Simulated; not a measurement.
# SiSeS (model structure): second-harmonic generation and kin

How strongly does SiSeS (model structure) double the frequency of light? The cell was made here by substitution or stacking, whether or not such a phase is known.

Main program and level: unnamed code; DFT, PBE, plane-wave PAW, default files, scalar-relativistic, independent-particle optical response without local fields.

## (1) The structure

The cell holds 3 atoms: 1 Se, 1 S and 1 Si. Cell: a = 3.500 Å, b = 3.500 Å, c = 29.450 Å, α = 90.0°, β = 90.0°, γ = 120.0°. All Sn replaced by Si in a single layer of SnSeS. Vacuum lies along c. The height across the vacuum is the one that the program set for its solve, not the one typed.

Structure file:

```cif
data_structure
_symmetry_space_group_name_H-M 'P 1'
_symmetry_Int_Tables_number 1
_cell_length_a 3.4999
_cell_length_b 3.4999
_cell_length_c 29.4502
_cell_angle_alpha 90.000
_cell_angle_beta 90.000
_cell_angle_gamma 120.000
_cell_volume 312.41
loop_
_atom_site_label
_atom_site_type_symbol
_atom_site_fract_x
_atom_site_fract_y
_atom_site_fract_z
_atom_site_occupancy
Se1 Se 0.00000 0.00000 0.37114 1
S2 S 0.66667 0.33333 0.27521 1
Si3 Si 0.33333 0.66667 0.32087 1
```

## (2) Relaxation

The structure was built or cut out here, so it is relaxed before any spectrum is computed.

This step: DFT, PBE, plane-wave PAW, default files, scalar-relativistic, relaxation.

input.yaml

```yaml
crystal:
  lattice:
    - [3.49988098, 0.0, 0.0]
    - [-1.7499405, 3.03098584, 0.0]
    - [0.0, 0.0, 19.0352208]
  atoms:
    - { symbol: Se, position: [0.0, 0.0, 0.57420692] }
    - { symbol: S, position: [0.66666667, 0.33333333, 0.42579308] }
    - { symbol: Si, position: [0.33333333, 0.66666667, 0.49643117] }
  periodic: [true, true, false]
kpoints:
  mp_grid: { grid: [9, 9, 1] }
scf:
  occupations: { method: fermi_dirac, width: 0.05 }
hamiltonian:
  xc: pbe
  pseudopotentials: { kind: paw }
output:
  forces: true
  stress: true
relax:
  f_tol: 0.02
  max_steps: 50
  cell: {}
```

Command:

```
$ dft run input.yaml --threads 4 --pin off --max-ram 8192MiB --backend cpu --events-out ev --progress --plain --runs-dir out
```

Numbers of over 12 decimals in the logs are rounded to 6 here.

The program printed:

```text
[...]
F+E_penalty+E_count = -7008.19676769 eV   max|allowed force component| = 1.846e-3 eV/Å   (the final SCF, on the basis selected at the relaxed cell)
  cell:  # Å, volume = 295.9736 Å³
    - [3.406569, 5.619572236086427e-9, 0]
    - [-1.703284, 2.950175, 0]
    - [0, 0, 29.450180]
  atoms:
    - { symbol: Se, position: [0, 0, 0.370105] }
    - { symbol: S, position: [0.666667, 0.333333, 0.276436] }
    - { symbol: Si, position: [0.333333, 0.666667, 0.320682] }
[key lines of the parts left out:]
SCF converged after 8 iterations
Free energy (F): -7008.196768 eV
Fermi energy:    -5.451633 eV
P = ½ c Tr σ = -0.0094 N/m
```

Run time: 17 s. Hardware: 4 threads of Intel Xeon Platinum 8259CL at 2.50GHz (Skylake/Cascade Lake), shared host; peak memory 0.62 GiB; 50 s of CPU time.

With the open boundary the program solves in a cell lengthened to 29.5 Å along the normal; volumes below are of that cell.

Relaxation path:

| step | energy less that of the first step (eV) | largest force component (eV/Å) | volume (Å³) |
| --- | --- | --- | --- |
| 1 | 0.0000 | 0.7089 | 312.41 |
| 2 | -0.0776 | 0.2537 | 303.28 |
| 3 | -0.0887 | 0.0702 | 292.70 |
| 4 | -0.0911 | 0.1168 | 296.05 |
| 5 | -0.0914 | 0.0021 | 295.97 |
| 6* | -0.0912 | 0.0018 | 295.97 |

Relaxation steps marked * repeat the geometry before them on a plane-wave basis chosen anew for their cell, so energy and pressure can jump there.

The run keeps the 6 symmetry operations that it works with, so distortions that break them were not tested.

| cell as run | before | after | change |
| --- | --- | --- | --- |
| a (Å) | 3.500 | 3.407 | -2.7 % |
| b (Å) | 3.500 | 3.407 | -2.7 % |

The atoms that moved most (Å, along periodic axes as changes of fractional coordinates times the final cell, across vacuum about the mean position):

| atom | dx | dy | dz | length |
| --- | --- | --- | --- | --- |
| S2 | 0.000 | 0.000 | 0.036 | 0.036 |
| Se1 | 0.000 | 0.000 | -0.030 | 0.030 |
| Si3 | 0.000 | 0.000 | -0.006 | 0.006 |

The relaxed structure:

```xyz
3
Lattice="3.4066 0.0000 0.0000 -1.7033 2.9502 0.0000 0.0000 0.0000 29.4502" Properties=species:S:1:pos:R:3
Se    0.0000    0.0000   10.8997
S     1.7033    0.9834    8.1411
Si    0.0000    1.9668    9.4441
```

The relaxation ends with a largest force component of 0.0018 eV/Å.

## (3) Ground state and bands

The self-consistent density comes first; it also tells whether there is a gap, which decides the occupations and the need for a Drude term.

This step: DFT, PBE, plane-wave PAW, default files, scalar-relativistic, ground state.

input.yaml

```yaml
crystal:
  lattice:
    - [3.4065687497, 5.6e-09, 0.0]
    - [-1.7032843797, 2.9501750741, 0.0]
    - [0.0, 0.0, 29.4501804284]
  atoms:
    - { symbol: Se, position: [0.0, 0.0, 0.3701054386] }
    - { symbol: S, position: [0.6666666667, 0.3333333333, 0.2764358122] }
    - { symbol: Si, position: [0.3333333333, 0.6666666667, 0.3206819484] }
  periodic: [true, true, false]
kpoints:
  mp_grid: { grid: [9, 9, 1] }
  band_path:
    path:
      - [0.0, 0.0, 0.0]
      - [0.5, 0.0, 0.0]
      - [0.33333333, 0.33333333, 0.0]
      - [0.0, 0.0, 0.0]
    npoints: 20
scf:
  occupations: { method: fermi_dirac, width: 0.05 }
  n_extra_bands: 7
hamiltonian:
  xc: pbe
  pseudopotentials: { kind: paw }
output:
  forces: true
  stress: true
  populations: true
  write_bands: true
```

The program printed:

```text
[...]
Crystal: 3 atoms, lattice volume = 295.974 Å³
Basis set: ecut = 420 eV, 5799 PW (Γ), exchange–correlation on 48×48×400 points (8 copies of the dense FFT grid, shifted against one another)
Bands: 20, of which v1, the nominal top of the filled ones, is band 13 counted from 1 (12 counted from 0)
[...]
k-points: 12 of 81 (time reversal used)
[...]
SCF 1 converged in 8 iterations: F = -7008.196768 eV  dr2 = 9.16e-10
[...]
SCF converged after 8 iterations
[...]
Free energy (F): -7008.196768 eV
[...]
Fermi energy:    -5.451569 eV
[...]
```

Elapsed: 7.1 s, on 4 threads; peak memory 0.67 GiB; 27 s of CPU time.

Read-outs, printed or worked out from the files:

```
free energy                  : -7008.1968 eV
Fermi energy                 : -5.452 eV
gap by band count            : 0.7667 eV
electrons                    : 26
symmetry operations          : 6
gap on the path              : 0.6801 eV
least direct gap on the path : 1.410 eV
```

There is a gap, 0.68 eV on the path.

## (4) Spectrum

The spectrum is a sum over vertical transitions between filled and empty bands at the fixed density, so many empty bands are needed.

This step: DFT, PBE, plane-wave PAW, default files, scalar-relativistic, independent-particle optical response without local fields.

input.yaml, the sections that differ from step 3:

```yaml
kpoints:
  mp_grid: { grid: [9, 9, 1] }
scf:
  occupations: { method: fixed }
output:
  optics:
    e_range: [0, 15]
    de: 0.05
    sigma: 0.1
    nscf_kmesh: { grid: [18, 18, 1] }
    bands: { spectra_wanted_up_to: 15 }
# crystal, hamiltonian: as in step 3
```

The program printed:

```text
[...]
Crystal: 3 atoms, lattice volume = 295.974 Å³
Basis set: ecut = 420 eV, 5799 PW (Γ)
Bands: 17, of which v1, the nominal top of the filled ones, is band 13 counted from 1 (12 counted from 0)
Symmetry: 6 space group operations
[...]
k-points: 12 of 81 (time reversal used)
[...]
SCF iter   1: F=—  HF=-7008.198809 eV  |F-HF|=—  |Δ(HF+E_count)|=         —  Δρ=1.21e-3  dr2=2.67e-2  ethr=1.77e-3  ⟨swp⟩=8.2  Hψ=1346  notcnv=0  defer=23
[...]
SCF iter  11: F=-7008.196822 eV  HF=-7008.196822 eV  |F-HF|=1.91e-11  |Δ(HF+E_count)|=  2.82e-11  Δρ=1.99e-8  dr2=8.12e-13  ethr=1.00e-12  ⟨swp⟩=2.8  Hψ=492  notcnv=0
SCF 1 converged in 11 iterations: F = -7008.196822 eV  dr2 = 8.12e-13
[...]
NSCF: frozen V_eff on 37 k-points
[...]
output.optics: what the bands over the 64 summed would add to eps1, eps2 and the energy-loss function is held between a lower and an upper bound (5 Lanczos steps). eps1, eps2 and their loss function (loss_summed_bands) are given on every row as the summed bands alone make them. Along an axis, on a row where the two bounds hold the loss function to about 1 % of the greater of itself and 0.5 % of |1/eps|, its cell (loss_completed) is given, with the completed eps1 and eps2 that it is formed of (a cell that is left empty reads nan in the table and null in the record). The two bounds hold it so along every axis on all 301 rows up to 15.000 eV. [rest of the remark cut]
SCF converged after 11 iterations
Free energy (F): -7008.196822 eV
[...]
Internal energy: -7008.196822 eV  (E = F + TS)
E sigma→0 (E₀):  -7008.196822 eV
Fermi energy:    -5.838856 eV
[...]
--- Band table (eV; the first three rows and the last of 12) ---
  k-point 0: bands = [... 9 lower, -7.0512, -7.0512, -5.8785, -5.8785, -3.2260, -1.9628, -1.3084, -1.3084]
  k-point 1: bands = [... 9 lower, -7.4637, -7.2479, -6.7928, -5.8389, -2.6914, -1.6413 (-1.6413°), -0.9896, -0.9064]
  k-point 2: bands = [... 9 lower, -8.2301, -8.1596, -7.0883, -6.0233, -3.4454, -1.1326 (-1.1326°), -0.2451, -0.1499]
  k-point 11: bands = [... 9 lower, -10.6492, -10.3391, -7.2688, -7.0683, -3.4983, -0.1190, 0.0692, 1.0408]
  ° read free of the cell's end (the report's vacuum.weakly_bound_levels)
```

It took 45 s on 4 threads; peak memory 1.4 GiB.

The column dr2 measures how far the density is from self-consistency, as an energy; F and HF (Harris–Foulkes) agree once it is small.

Read-outs, printed or worked out from the files:

```
static polarisability along x                         : 4.393 Å
onset (0.5 % absorbance, or the direct gap if higher) : 1.420 eV
strongest absorbance peak                             : 5.161 eV
peak absorbance                                       : 25.53 %
least direct gap on the mesh                          : 1.410 eV
bands summed                                          : 64
spectra valid up to                                   : 21.47 eV
program's estimate of the k-sum error in Im epsilon   : 0.04 %
electrons in the f-sum                                : 14.57
```

The absorbance of the free sheet, E ∥ x or y has structure finer than the step of the table below, so its rows give means over 0.5 eV, whole bins alone (the curve runs from 0 to 15 eV). Peaks (eV: height): 4.55: 22.8, 5.15: 25.5, 5.80: 24.2.

Table of absorbance of the free sheet, E ∥ x or y by photon energy; means over each step:

| photon energy (eV) | absorbance of the free sheet, E ∥ x or y (%) |
| --- | --- |
| 1.0 | 6.0e-4 |
| 1.5 | 0.630 |
| 2.0 | 1.27 |
| 2.5 | 1.94 |
| 3.0 | 2.65 |
| 3.5 | 3.88 |
| 4.0 | 13.7 |
| 4.5 | 20.2 |
| 5.0 | 20.0 |
| 5.5 | 19.6 |
| 6.0 | 21.8 |
| 6.5 | 18.8 |
| 7.0 | 16.7 |
| 7.5 | 13.7 |
| 8.0 | 13.0 |
| 8.5 | 10.6 |
| 9.0 | 8.35 |
| 9.5 | 7.96 |
| 10.0 | 5.89 |
| 10.5 | 4.47 |
| 11.0 | 4.52 |
| 11.5 | 3.98 |
| 12.0 | 4.45 |
| 12.5 | 4.56 |
| 13.0 | 3.96 |
| 13.5 | 3.57 |
| 14.0 | 3.75 |
| 14.5 | 3.44 |

## (5) Second-order susceptibility

The static χ(2) follows from first-order wave functions by the 2n+1 theorem, local fields included.

This step: DFT, PBE, plane-wave PAW, default files, scalar-relativistic, static second-order response by perturbation theory.

input.yaml: that of step 4 with these lines changed.

```diff
@@ -17,8 +17,3 @@
   pseudopotentials: { kind: paw }
-output:
-  optics:
-    e_range: [0, 15]
-    de: 0.05
-    sigma: 0.1
-    nscf_kmesh: { grid: [18, 18, 1] }
-    bands: { spectra_wanted_up_to: 15 }
+dielectric:
+  raman: true
```

The program printed:

```text
[...]
Crystal: 3 atoms, lattice volume = 295.974 Å³
Basis set: ecut = 420 eV, 5799 PW (Γ), exchange–correlation on 48×48×400 points (8 copies of the dense FFT grid, shifted against one another)
Bands: 17, of which v1, the nominal top of the filled ones, is band 13 counted from 1 (12 counted from 0)
[...]
k-points: 25 of 81 (irreducible under 2 space group operations, time reversal used)
[...]
SCF 1 converged in 10 iterations: F = -7008.196760 eV  dr2 = 9.13e-12
[...]
DFPT response loops at Γ: preconditioner auto → none (the input reference at scf.mixing.eps_inf says where Resta's filter doesn't serve); β = 0.50; Broyden in place of MSR1
[...]
Bands: 14, of which v1, the nominal top of the filled ones, is band 13 counted from 1 (12 counted from 0)
k-points: 171 of 648 (irreducible under 2 space group operations, time reversal used)
[...]
SCF 1 converged in 7 iterations: F = -7008.194600 eV  dr2 = 3.42e-11
[...]
SCF converged after 10 iterations
Free energy (F): -7008.196760 eV
[...]
Fermi energy:    -5.838958 eV
[...]
ε∞ (high-frequency dielectric tensor):
[...]
α∞ (the layer's polarisability for a field applied outside it; Å, Gaussian; ε∞ is over the cell's 29.450 Å):
[...]
solved inside a basis spanned on kpoints, on 18×18×2 k-points: ε∞ is read to err by 1.0e-2, Z* by 2.3e-2 e (field_mesh: kpoints solves on kpoints); Z* is corrected for what the basis lacks
[...]
```

The job ended after 7.3 min (4 threads; peak memory 2.7 GiB; 28 min of CPU time).

Read-outs, printed or worked out from the files:

```
largest chi(2) component at low energy : 77.68 nm pm/V
```

Static second-order susceptibility; symmetry ties some of these components together, cell value times cell height. Chi2, by row:

| component | χ(2) (nm·pm/V) |
| --- | --- |
| xxy | -77.68 |
| xxz | 0.37 |
| yyy | 77.68 |
| yyz | 0.37 |

## (6) Results

| Quantity | Value |
| --- | --- |
| gap on the path | 0.680 eV |
| least direct gap on the path | 1.41 eV |
| static polarisability along x | 4.39 Å |
| onset (0.5 % absorbance, or the direct gap if higher) | 1.42 eV |
| strongest absorbance peak | 5.16 eV |
| peak absorbance | 25.5 % |
| largest chi(2) component at low energy (second-order susceptibility) | 77.7 nm pm/V |

What this shows: The largest component at low energy is 77.7 nm pm/V. In the base spectrum excitons and phonon-assisted transitions are missing, and so are local fields; PBE gaps are as a rule too small, which pulls the onset down and the polarisability up. In the base run ε includes the program's bounded estimate of what the bands above those summed add. In the base run the cell is 29.5 Å high, and the in-plane polarisability is (ε − 1) times that height over 4π; a run in another cell uses its own height.

[Logs are printed without paths, hosts, clocks, repeated set-up lines and the standing remarks that a program may print on its own settings, such as how far it seeks lower states.]

[Hosts, paths, dates, database ids (printed as entryN), source tags and the programs' standing remarks are cut or masked in the printed files.]
